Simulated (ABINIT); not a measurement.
# A GW chain in ABINIT: Ge2Sb2Te5 (P-3m1)

How does a plane-wave GW calculation on Ge2Sb2Te5 (P-3m1) run from the first input to the gap?

Program: ABINIT 10.8.3. Level of theory: PBE and many-body steps on it, plane waves. Results are calculated unless marked as measured.

### Step 1. The starting structure

It takes space group P-3m1 (No. 164, trigonal). Conventional cell: a = 4.294 Å, b = 4.294 Å, c = 17.101 Å, α = 90.00°, β = 90.00°, γ = 120.00°. Nearest to Ge lie 6 Te at 3.00 to 3.04 Å. Sb has 6 Te at 3.01 to 3.20 Å nearest. Nearest to Te lie 6 Ge at 3.04 Å. Te has 3 Ge at 3.00 Å and 3 Sb at 3.20 Å nearest. Nearest to Te lie 3 Sb at 3.01 Å. Farther neighbours and most contacts between anions are not listed.

The cell and positions are those that the Materials Project relaxed with its own functionals (PBE, PBE+U or r2SCAN), kept fixed. Spin-orbit coupling is left out unless a step names it.

### Step 2. Ground state

This step: ABINIT 10.8.3; DFT, PBE, plane waves, norm-conserving pseudopotentials.

The ground-state density comes first.

File run.abi:

```
acell 3*1.0 Angstrom
rprim 
  4.294064424821 -0.000000000005 0.000000000000
  -2.147032212406 3.718768877384 0.000000000000
  0.000000000000 0.000000000000 17.101346000000
ntypat 3
znucl 32 51 52
natom 9
typat 1 1 2 2 3 3 3 3 3
xred 
  0.333333333333 0.666666666667 0.897105000000
  0.666666666667 0.333333333333 0.102895000000
  0.000000000000 0.000000000000 0.679932000000
  0.000000000000 0.000000000000 0.320068000000
  0.000000000000 0.000000000000 0.000000000000
  0.666666666667 0.333333333333 0.798458000000
  0.333333333333 0.666666666667 0.201542000000
  0.333333333333 0.666666666667 0.580108000000
  0.666666666667 0.333333333333 0.419892000000
pp_dirpath "pseudos"
pseudos "Ge.upf, Sb.upf, Te.upf"
ecut 56
ngkpt 3 3 1
nshiftk 1
shiftk 0 0 0
kptopt 1
chksymbreak 0
nband 113
occopt 1
tolvrs 1e-08
nstep 60
prtwf 0
optforces 0
optstress 0
indata_prefix "in"
outdata_prefix "out"
tmpdata_prefix "tmp"
```

Launch:

```sh
OMP_NUM_THREADS=1 mpirun -n 3 abinit run.abi > log
```

Numbers of over 12 decimals in the logs are rounded to 6 here.

Output:

```text
.Version 10.8.3 of ABINIT. v10.8.2 released Aug 2026.

 Symmetries : space group P-3 m 1 (#164); Bravais hP (primitive hexag.)
================================================================================
 Values of the parameters that define the memory need of the present run
     intxc =       0    ionmov =       0      iscf =       7    lmnmax =       8
     lnmax =       8     mgfft =     225  mpssoang =       4    mqgrid =   10887
     natom =       9  nloc_mem =       1    nspden =       1   nspinor =       1
    nsppol =       1      nsym =      12    n1xccc =    2501    ntypat =       3
    occopt =       1   xclevel =       2
-    mband =         113        mffmem =           1         mkmem =           1
       mpw =       36888          nfft =      810000          nkpt =           3
================================================================================
  Rough estimation (10% accuracy) of disk space for files :
================================================================================

--------------------------------------------------------------------------------
------------- Echo of variables that govern the present computation ------------
--------------------------------------------------------------------------------
 -outvars: echo values of preprocessed input variables --------
            acell      1.8897261259E+00  1.8897261259E+00  1.8897261259E+00 Bohr

      chksymbreak           0
             ecut      5.60000000E+01 Hartree
-          fftalg         312

              ixc     -101130
              kpt      0.00000000E+00  0.00000000E+00  0.00000000E+00
                       3.33333333E-01  0.00000000E+00  0.00000000E+00
                       3.33333333E-01  3.33333333E-01  0.00000000E+00
         kptrlatt        3    0    0      0    3    0      0    0    1
          kptrlen      2.43438172E+01
P           mkmem           1
            natom           9
            nband         113
            ngfft          60      60     225
             nkpt           3
            nstep          60
             nsym          12
           ntypat           3
              occ      2.000000  2.000000  2.000000  2.000000  2.000000  2.000000
                       2.000000  2.000000  2.000000  2.000000  2.000000  2.000000
                       2.000000  2.000000  2.000000  2.000000  2.000000  2.000000
                       2.000000  2.000000  2.000000  2.000000  2.000000  2.000000
                       2.000000  2.000000  2.000000  2.000000  2.000000  2.000000
                       2.000000  2.000000  2.000000  2.000000  2.000000  2.000000
                       2.000000  2.000000  2.000000  2.000000  2.000000  2.000000
                       2.000000  2.000000  2.000000  2.000000  2.000000  2.000000
                       2.000000  2.000000  2.000000  2.000000  2.000000  2.000000
   [... 8 further rows ...]
                       2.000000  2.000000  2.000000  0.000000  0.000000  0.000000
                       0.000000  0.000000  0.000000  0.000000  0.000000
        optforces           0
        optstress           0
            prtwf           0
            rprim      4.2940644248E+00 -5.0000000000E-12  0.0000000000E+00
                      -2.1470322124E+00  3.7187688774E+00  0.0000000000E+00
                       0.0000000000E+00  0.0000000000E+00  1.7101346000E+01
          spgroup         164

           tolvrs      1.00000000E-08

             xred      3.3333333333E-01  6.6666666667E-01  8.9710500000E-01
                       6.6666666667E-01  3.3333333333E-01  1.0289500000E-01
                       1.4802973662E-16  1.8503717077E-16  6.7993200000E-01
                       1.4802973662E-16  1.8503717077E-16  3.2006800000E-01
                       1.4802973662E-16  1.8503717077E-16  1.1102230246E-16
                       6.6666666667E-01  3.3333333333E-01  7.9845800000E-01
                       3.3333333333E-01  6.6666666667E-01  2.0154200000E-01
[...]
znucl       32.00000   51.00000   52.00000

================================================================================

 chkinp: Checking input parameters for consistency.

================================================================================
== DATASET  1 ==================================================================
-   mpi_nproc: 3, omp_nthreads: 1 (-1 if OMP is not activated)

--- !DatasetInfo
iteration_state: {dtset: 1, }
dimensions: {natom: 9, nkpt: 3, mband: 113, nsppol: 1, nspinor: 1, nspden: 1, mpw: 36888, }
cutoff_energies: {ecut:  56.0, pawecutdg:  -1.0, }
electrons: {nelect:   2.10000000E+02, charge:   0.00000000E+00, occopt:   1.00000000E+00, tsmear:   1.00000000E-02, }

 Real(R)+Recip(G) space primitive vectors, cartesian coordinates (Bohr,Bohr^-1):
 R(1)=  8.1146057  0.0000000  0.0000000  G(1)=  0.1232346  0.0711495  0.0000000
 R(2)= -4.0573029  7.0274547  0.0000000  G(2)=  0.0000000  0.1422990  0.0000000
 R(3)=  0.0000000  0.0000000 32.3168603  G(3)=  0.0000000  0.0000000  0.0309436
 Unit cell volume ucvol=  1.8428697E+03 bohr^3
 Angles (23,13,12)=  9.00000000E+01  9.00000000E+01  1.20000000E+02 degrees

 getcut: wavevector=  0.0000  0.0000  0.0000  ngfft=  60  60 225
         ecut(hartree)=     56.000   => boxcut(ratio)=   2.05759

--- Pseudopotential description ------------------------------------------------
[...]
ETOT  2  -2453.3247287890    -6.098E+00 6.953E-02 1.963E+06
 ETOT  3  -2466.0012802189    -1.268E+01 2.988E-02 1.917E+05
 ETOT  4  -2466.9012112529    -8.999E-01 4.265E-02 1.204E+05
 ETOT  5  -2467.2681004813    -3.669E-01 1.388E-03 6.588E+04
 ETOT  6  -2467.6474343826    -3.793E-01 1.034E-03 1.068E+04
 ETOT  7  -2467.6798741876    -3.244E-02 2.952E-04 8.262E+03
 ETOT  8  -2467.7255673055    -4.569E-02 1.429E-04 2.449E+03
 ETOT  9  -2467.7357628842    -1.020E-02 6.501E-04 7.864E+02
 ETOT 10  -2467.7393660051    -3.603E-03 3.913E-05 1.347E+01
[...]
ETOT 15  -2467.7394250978    -5.953E-09 1.937E-05 9.702E-06
 ETOT 16  -2467.7394250976     2.224E-10 2.478E-06 2.039E-07
 ETOT 17  -2467.7394250979    -3.420E-10 7.534E-06 6.388E-08
 ETOT 18  -2467.7394250979     2.046E-11 1.111E-06 1.387E-08
 ETOT 19  -2467.7394250977     1.742E-10 3.383E-06 1.622E-09

 At SCF step   19       vres2   =  1.62E-09 < tolvrs=  1.00E-08 =>converged.

--- !ResultsGS
iteration_state: {dtset: 1, }
comment   : Summary of ground state results
lattice_vectors:
- [  8.1146057,  -0.0000000,   0.0000000, ]
- [ -4.0573029,   7.0274547,   0.0000000, ]
- [  0.0000000,   0.0000000,  32.3168603, ]
lattice_lengths: [   8.11461,    8.11461,   32.31686, ]
lattice_angles: [ 90.000,  90.000, 120.000, ] # degrees, (23, 13, 12)
lattice_volume:   1.8428697E+03
convergence: {deltae:  1.742E-10, res2:  1.622E-09, residm:  3.383E-06, diffor:  0.000E+00, }
etotal    :  -2.46773943E+03
entropy   :   0.00000000E+00
fermie    :   2.66035727E-01
cartesian_stress_tensor: null
pressure_GPa: null
xred      :
- [  3.3333E-01,   6.6667E-01,   8.9710E-01, Ge]
- [  6.6667E-01,   3.3333E-01,   1.0290E-01, Ge]
- [  1.4803E-16,   1.8504E-16,   6.7993E-01, Sb]
- [  1.4803E-16,   1.8504E-16,   3.2007E-01, Sb]
- [  1.4803E-16,   1.8504E-16,   1.1102E-16, Te]
- [  6.6667E-01,   3.3333E-01,   7.9846E-01, Te]
- [  3.3333E-01,   6.6667E-01,   2.0154E-01, Te]
- [  3.3333E-01,   6.6667E-01,   5.8011E-01, Te]
- [  6.6667E-01,   3.3333E-01,   4.1989E-01, Te]
cartesian_forces: null
force_length_stats: {min: null, max: null, mean: null, }

 Integrated electronic density in atomic spheres:
 ------------------------------------------------
 Atom  Sphere_radius  Integrated_density
[...]
================================================================================

 ----iterations are completed or convergence reached----

 Mean square residual over all n,k,spin=   10.114E-09; max=  33.834E-07
 reduced coordinates (array xred) for    9 atoms
[...]
0.000000000000      0.000000000000      0.000000000000
       0.666666666667      0.333333333333      0.798458000000
       0.333333333333      0.666666666667      0.201542000000
       0.333333333333      0.666666666667      0.580108000000
       0.666666666667      0.333333333333      0.419892000000
 rms dE/dt=  0.0000E+00; max dE/dt=  0.0000E+00; dE/dt below (all hartree)
    1       0.000000000000      0.000000000000      0.000000000000
    2       0.000000000000      0.000000000000      0.000000000000
    3       0.000000000000      0.000000000000      0.000000000000
    4       0.000000000000      0.000000000000      0.000000000000
    5       0.000000000000      0.000000000000      0.000000000000
    6       0.000000000000      0.000000000000      0.000000000000
    7       0.000000000000      0.000000000000      0.000000000000
    8       0.000000000000      0.000000000000      0.000000000000
    9       0.000000000000      0.000000000000      0.000000000000

 cartesian coordinates (angstrom) at end:
    1      3e-12     2.479179    15.341703
[...]
5      0.000000     0.000000     0.000000
    6      2.147032     1.239590    13.654707
    7      3e-12     2.479179     3.446639
    8      3e-12     2.479179     9.920628
    9      2.147032     1.239590     7.180718
 length scales=  1.889726125908  1.889726125908  1.889726125908 bohr
              =  1.000000000000  1.000000000000  1.000000000000 angstroms
 prteigrs : about to open file out_EIG
 Fermi (or HOMO) energy (hartree) =   0.26604   Average Vxc (hartree)=  -0.36746
 Eigenvalues (hartree) for nkpt=   3  k points:
 kpt#   1, nband=113, wtk=  0.11111, kpt=  0.0000  0.0000  0.0000 (reduced coord)
  -5.76710   -5.76710   -5.60803   -5.60803   -5.60082   -5.60082   -5.59633   -5.06254
  -5.06254   -3.82435   -3.82435   -3.82435   -3.82435   -3.82390   -3.82390   -3.77178
  -3.77178   -3.77178   -3.77178   -3.77103   -3.77103   -3.76497   -3.76497   -3.76400
  -3.76400   -3.76400   -3.76400   -3.76004   -3.75967   -3.75967   -3.33396   -3.33396
  -3.33396   -3.33396   -3.33351   -3.33351   -1.09900   -1.09900   -1.09898   -1.09898
  -1.09838   -1.09838   -1.09822   -1.09822   -1.09808   -1.09804   -1.09189   -1.09189
  -1.09165   -1.09165   -1.09165   -1.09165   -1.09078   -1.09078   -1.09078   -1.09078
  -1.08693   -1.08684   -1.08684   -1.08651   -1.08651   -0.82566   -0.82566   -0.82566
  -0.82566   -0.82515   -0.82515   -0.82515   -0.82515   -0.82511   -0.82511   -0.65313
  -0.65313   -0.65311   -0.65311   -0.65266   -0.65266   -0.65264   -0.65264   -0.65252
  -0.65251   -0.21701   -0.20688   -0.19499   -0.16614   -0.15509   -0.05211   -0.04920
   0.01131    0.04945    0.16718    0.18896    0.18896    0.19361    0.19361    0.19456
   0.20675    0.20675    0.20818    0.20818    0.21920    0.21920    0.22434    0.23500
   0.26604    0.27615    0.27615    0.27793    0.30002    0.30002    0.30318    0.32075
   0.32077
 prteigrs : prtvol=0 or 1, do not print more k-points.

--- !EnergyTerms
iteration_state     : {dtset: 1, }
comment             : Components of total free energy in Hartree
kinetic             :  9.11762070596757E+02
hartree             :  9.22146770528907E+02
xc                  : -3.05072349775601E+02
Ewald energy        : -1.15187604727775E+03
psp_core            :  2.80313813695869E+01
local_psp           : -2.63862304669342E+03
non_local_psp       : -2.34108203846231E+02
total_energy        : -2.46773942509775E+03
total_energy_eV     : -6.71506106507699E+04
band_energy         : -3.79439032008858E+02

== END DATASET(S) ==============================================================
================================================================================

 -outvars: echo values of variables after computation  --------
           etotal     -2.4677394251E+03
            nband         113
             nkpt           3
          spgroup         164
 [... the other variables as echoed above ...]

 Calculation completed.
```

Elapsed: 10 min, on 3 MPI ranks of Arm Neoverse V1, shared host; peak memory 1.2 GiB; 30 min of CPU time.

This step gave:

- total energy: -67150.6107 eV
- gap: 0.2751 eV
- k of the valence top: 0, 0, 0
- k of the conduction bottom: 0, 0, 0
- least direct gap: 0.2751 eV

The gap is direct, at Γ.

### Step 3. Empty states on the mesh, 3×3×1 mesh, 234 bands

The sums over transitions need many empty states on a uniform mesh; this step solves for them.

run.abi, as its differences from that of step 2:

```diff
@@ -27,9 +27,10 @@
 chksymbreak 0
-nband 113
-occopt 1
-tolvrs 1e-08
+iscf -2
+irdden 1
+istwfk *1
+nband 234
+nbdbuf 20
+tolwfr 1e-09
 nstep 60
-prtwf 0
-optforces 0
-optstress 0
+prtvol 0
 indata_prefix "in"
```

Output:

```text
.Version 10.8.3 of ABINIT. v10.8.2 released Aug 2026.

 Symmetries : space group P-3 m 1 (#164); Bravais hP (primitive hexag.)
[... echo of the input left out ...]
== DATASET  1 ==================================================================
-   mpi_nproc: 3, omp_nthreads: 1 (-1 if OMP is not activated)

--- !DatasetInfo
iteration_state: {dtset: 1, }
dimensions: {natom: 9, nkpt: 3, mband: 234, nsppol: 1, nspinor: 1, nspden: 1, mpw: 37003, }
cutoff_energies: {ecut:  56.0, pawecutdg:  -1.0, }
electrons: {nelect:   2.10000000E+02, charge:   0.00000000E+00, occopt:   1.00000000E+00, tsmear:   1.00000000E-02, }

 Real(R)+Recip(G) space primitive vectors, cartesian coordinates (Bohr,Bohr^-1):
 R(1)=  8.1146057  0.0000000  0.0000000  G(1)=  0.1232346  0.0711495  0.0000000
 R(2)= -4.0573029  7.0274547  0.0000000  G(2)=  0.0000000  0.1422990  0.0000000
 R(3)=  0.0000000  0.0000000 32.3168603  G(3)=  0.0000000  0.0000000  0.0309436
 Unit cell volume ucvol=  1.8428697E+03 bohr^3
 Angles (23,13,12)=  9.00000000E+01  9.00000000E+01  1.20000000E+02 degrees

 getcut: wavevector=  0.0000  0.0000  0.0000  ngfft=  60  60 225
         ecut(hartree)=     56.000   => boxcut(ratio)=   2.05759

--- Pseudopotential description ------------------------------------------------
- Ge Generated using ONCVPSP code by D. R. Hamann
- 32.00000  22.00000  171031                  znucl, zion, pspdat
12 -101130 2 -1 1560                          pspcod,pspxc,lmax,lloc,mmax
     nproj     2     2     2     0
  pspatm : epsatm=   22.66992952
         --- l  ekb(1:nproj) -->
             0    4.432229   -1.788817
             1   -6.573700   -1.731423
             2  -11.325254   -4.034754
 pspatm: atomic psp has been read  and splines computed

- Sb Generated using ONCVPSP code by D. R. Hamann
- 51.00000  23.00000  171031                  znucl, zion, pspdat
12 -101130 2 -1 1434                          pspcod,pspxc,lmax,lloc,mmax
     nproj     2     2     2     0
  pspatm : epsatm=   28.08836290
         --- l  ekb(1:nproj) -->
[...]
pspatm: atomic psp has been read  and splines computed

- Te Generated using ONCVPSP code by D. R. Hamann
- 52.00000  24.00000  220131                  znucl, zion, pspdat
12 -101130 3 -1 1294                          pspcod,pspxc,lmax,lloc,mmax
     nproj     2     2     2     2
  pspatm : epsatm=   28.89495404
         --- l  ekb(1:nproj) -->
[...]
pspatm: atomic psp has been read  and splines computed

--------------------------------------------------------------------------------

================================================================================
 prteigrs : about to open file out_EIG
 Non-SCF case, kpt    1 (  0.00000  0.00000  0.00000), residuals and eigenvalues=
  4.56E-10  4.47E-10  5.07E-10  5.16E-10  4.98E-10  4.67E-10  3.14E-10  5.01E-10
[...]
8.61E-05  1.15E-03
 -5.7671E+00 -5.7671E+00 -5.6080E+00 -5.6080E+00 -5.6008E+00 -5.6008E+00
 -5.5963E+00 -5.0625E+00 -5.0625E+00 -3.8244E+00 -3.8244E+00 -3.8244E+00
 -3.8244E+00 -3.8239E+00 -3.8239E+00 -3.7718E+00 -3.7718E+00 -3.7718E+00
[...]
1.2304E+00  1.2444E+00  1.2444E+00  1.2463E+00  1.2472E+00  1.2472E+00
  1.2617E+00  1.2686E+00  1.2780E+00  1.2785E+00  1.2832E+00  1.2851E+00
 prteigrs : prtvol=0 or 1, do not print more k-points.

--- !ResultsGS
iteration_state: {dtset: 1, }
comment   : Summary of ground state results
lattice_vectors:
- [  8.1146057,  -0.0000000,   0.0000000, ]
- [ -4.0573029,   7.0274547,   0.0000000, ]
- [  0.0000000,   0.0000000,  32.3168603, ]
lattice_lengths: [   8.11461,    8.11461,   32.31686, ]
lattice_angles: [ 90.000,  90.000, 120.000, ] # degrees, (23, 13, 12)
lattice_volume:   1.8428697E+03
convergence: {deltae:  0.000E+00, res2:  0.000E+00, residm:  9.976E-10, diffor:  0.000E+00, }
etotal    :  -2.46773943E+03
entropy   :   0.00000000E+00
fermie    :   2.66035727E-01
cartesian_stress_tensor: null
pressure_GPa: null
xred      :
- [  3.3333E-01,   6.6667E-01,   8.9710E-01, Ge]
- [  6.6667E-01,   3.3333E-01,   1.0290E-01, Ge]
- [  1.4803E-16,   1.8504E-16,   6.7993E-01, Sb]
- [  1.4803E-16,   1.8504E-16,   3.2007E-01, Sb]
- [  1.4803E-16,   1.8504E-16,   1.1102E-16, Te]
- [  6.6667E-01,   3.3333E-01,   7.9846E-01, Te]
- [  3.3333E-01,   6.6667E-01,   2.0154E-01, Te]
- [  3.3333E-01,   6.6667E-01,   5.8011E-01, Te]
- [  6.6667E-01,   3.3333E-01,   4.1989E-01, Te]
cartesian_forces: null
force_length_stats: {min: null, max: null, mean: null, }

 Integrated electronic density in atomic spheres:
 ------------------------------------------------
 Atom  Sphere_radius  Integrated_density
[...]
================================================================================

 ----iterations are completed or convergence reached----

 Mean square residual over all n,k,spin=   47.109E-11; max=  99.758E-11
 reduced coordinates (array xred) for    9 atoms
[...]
0.333333333333      0.666666666667      0.580108000000
       0.666666666667      0.333333333333      0.419892000000

 cartesian coordinates (angstrom) at end:
    1      3e-12     2.479179    15.341703
    2      2.147032     1.239590     1.759643
    3      0.000000     0.000000    11.627752
[...]
8      3e-12     2.479179     9.920628
    9      2.147032     1.239590     7.180718
 length scales=  1.889726125908  1.889726125908  1.889726125908 bohr
              =  1.000000000000  1.000000000000  1.000000000000 angstroms
 prteigrs : about to open file out_EIG
 Eigenvalues (hartree) for nkpt=   3  k points:
 kpt#   1, nband=234, wtk=  0.11111, kpt=  0.0000  0.0000  0.0000 (reduced coord)
[...]
1.20536    1.21902    1.21902    1.21985    1.21985    1.22258    1.23037    1.24441
   1.24442    1.24632    1.24718    1.24718    1.26172    1.26865    1.27797    1.27846
   1.28321    1.28507
 prteigrs : prtvol=0 or 1, do not print more k-points.

== END DATASET(S) ==============================================================
================================================================================

 -outvars: echo values of variables after computation  --------
            nband         234
             nkpt           3
          spgroup         164
 [... the other variables as echoed above ...]

 Calculation completed.
```

Run time: 9.7 min. Hardware: 3 MPI ranks; peak memory 1 GiB; 29 min of CPU time.

Numbers from this step:

```
gap                                                           : 0.2751 eV
k of the valence top                                          : 0, 0, 0
k of the conduction bottom                                    : 0, 0, 0
least direct gap                                              : 0.2751 eV
k points computed                                             : 3
lowest point of the top converged band, above the valence top : 23.74 eV
```

On this mesh the gap is 0.275 eV.

(Part 1 of 2 ends here.)

[Paths, hosts, dates, memory and timing lines, banners, echoed tables and standing remarks are left out of the program output.]

[Logs are printed without paths, hosts, clocks, repeated set-up lines and the standing remarks that a program may print on its own settings, such as how far it seeks lower states.]

[Runs of the session that timed out or met a known fault of the program may be left out.]

[Hosts, paths, dates, database ids (printed as entryN), source tags and the programs' standing remarks are cut or masked in the printed files.]

[G0W0 gaps are taken among the corrected bands and points alone; a level outside them can change the order at an edge.]

[Where the unnamed code stands beside ABINIT at settings called matched, ABINIT's density can come from a denser mesh and the files from another edition; pairs whose starting gaps differed by over 0.03 eV were left out, so agreement reads better than it is.]
